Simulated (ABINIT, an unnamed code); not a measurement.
Computed results, one entry a study.

```xyz
1
Lattice="-1.625 1.625 1.625 1.625 -1.625 1.625 1.625 1.625 -1.625" Properties=species:S:1:pos:R:3 pbc="T T T" subject="Nb (Im-3m): zone-centre phonons" method="DFT LDA, scalar-relativistic, plane waves, PseudoDojo norm-conserving pseudopotentials" program="ABINIT 10.8.3" settings_of_one_run="cutoff 37 Ha, 16×16×16 k-mesh, nonlocal form spherical harmonics, Gaussian occupations, smearing width 0.01 Ha, q point (0, 0, 0), tolvrs 1.00e-10" notes="The database entry behind the starting cell differs from later determinations by our own check (about 0.8 % long, hydrogen-cycled sample). In a metal the frequencies hang on the k mesh and the smearing, most of all near Kohn anomalies." space_group_after_relaxation="Im-3m" volume_per_atom="17.2 Å³"
Nb    0.000    0.000    0.000
```

```xyz
1
Lattice="-1.624 1.624 1.624 1.624 -1.624 1.624 1.624 1.624 -1.624" Properties=species:S:1:pos:R:3 pbc="T T T" subject="Ta (Im-3m): zone-centre phonons" method="DFT LDA, scalar-relativistic, plane waves, PseudoDojo norm-conserving pseudopotentials" program="ABINIT 10.8.3" settings_of_one_run="cutoff 25 Ha, 16×16×16 k-mesh, nonlocal form spherical harmonics, Gaussian occupations, smearing width 0.01 Ha, q point (0, 0, 0), tolvrs 1.00e-10" notes="Spin-orbit coupling is left out, which can matter for the heavy elements here. In a metal the frequencies hang on the k mesh and the smearing, most of all near Kohn anomalies." space_group_after_relaxation="Im-3m" volume_per_atom="17.1 Å³"
Ta    0.000    0.000    0.000
```

Wall times in the study that this comes from, which may hold more runs than are used here (LDA, 1 atom), on shared hosts:

| program | run | formula | k-mesh | cutoff | hardware | runs | wall time |
| --- | --- | --- | --- | --- | --- | --- | --- |
| unnamed code | SCF | Ta | 8×8×8 | 680.3 eV | 2 threads of Intel Xeon Platinum 8488C (Sapphire Rapids) | 1 | 0.41 s |
| unnamed code | cell relaxation | Ta | 8×8×8 | 680.3 eV | 2 threads of Intel Xeon Platinum 8488C (Sapphire Rapids) | 1 | 1.7 s |
| unnamed code | cell relaxation | Ta | 16×16×16 | 680.3 eV | 2 threads of Intel Xeon Platinum 8488C (Sapphire Rapids) | 1 | 5.4 s |
| unnamed code | SCF | Nb | 8×8×8 | 1006.8 eV | 4 threads of Intel Xeon Platinum 8488C (Sapphire Rapids) | 1 | 0.34 s |
| unnamed code | cell relaxation | Nb | 8×8×8 | 1006.8 eV | 4 threads of Intel Xeon Platinum 8488C (Sapphire Rapids) | 1 | 1.5 s |
| unnamed code | cell relaxation | Nb | 16×16×16 | 1006.8 eV | 4 threads of Intel Xeon Platinum 8488C (Sapphire Rapids) | 1 | 6.2 s |

Each time is that of one step. Some steps read the files of earlier runs, which need not all be listed here.

[Host names and launcher messages were left out of these logs when they were recorded.]

[Logs are printed without paths, hosts, clocks, repeated set-up lines and the standing remarks that a program may print on its own settings, such as how far it seeks lower states.]

[Hosts, paths, dates, database ids (printed as entryN), source tags and the programs' standing remarks are cut or masked in the printed files.]
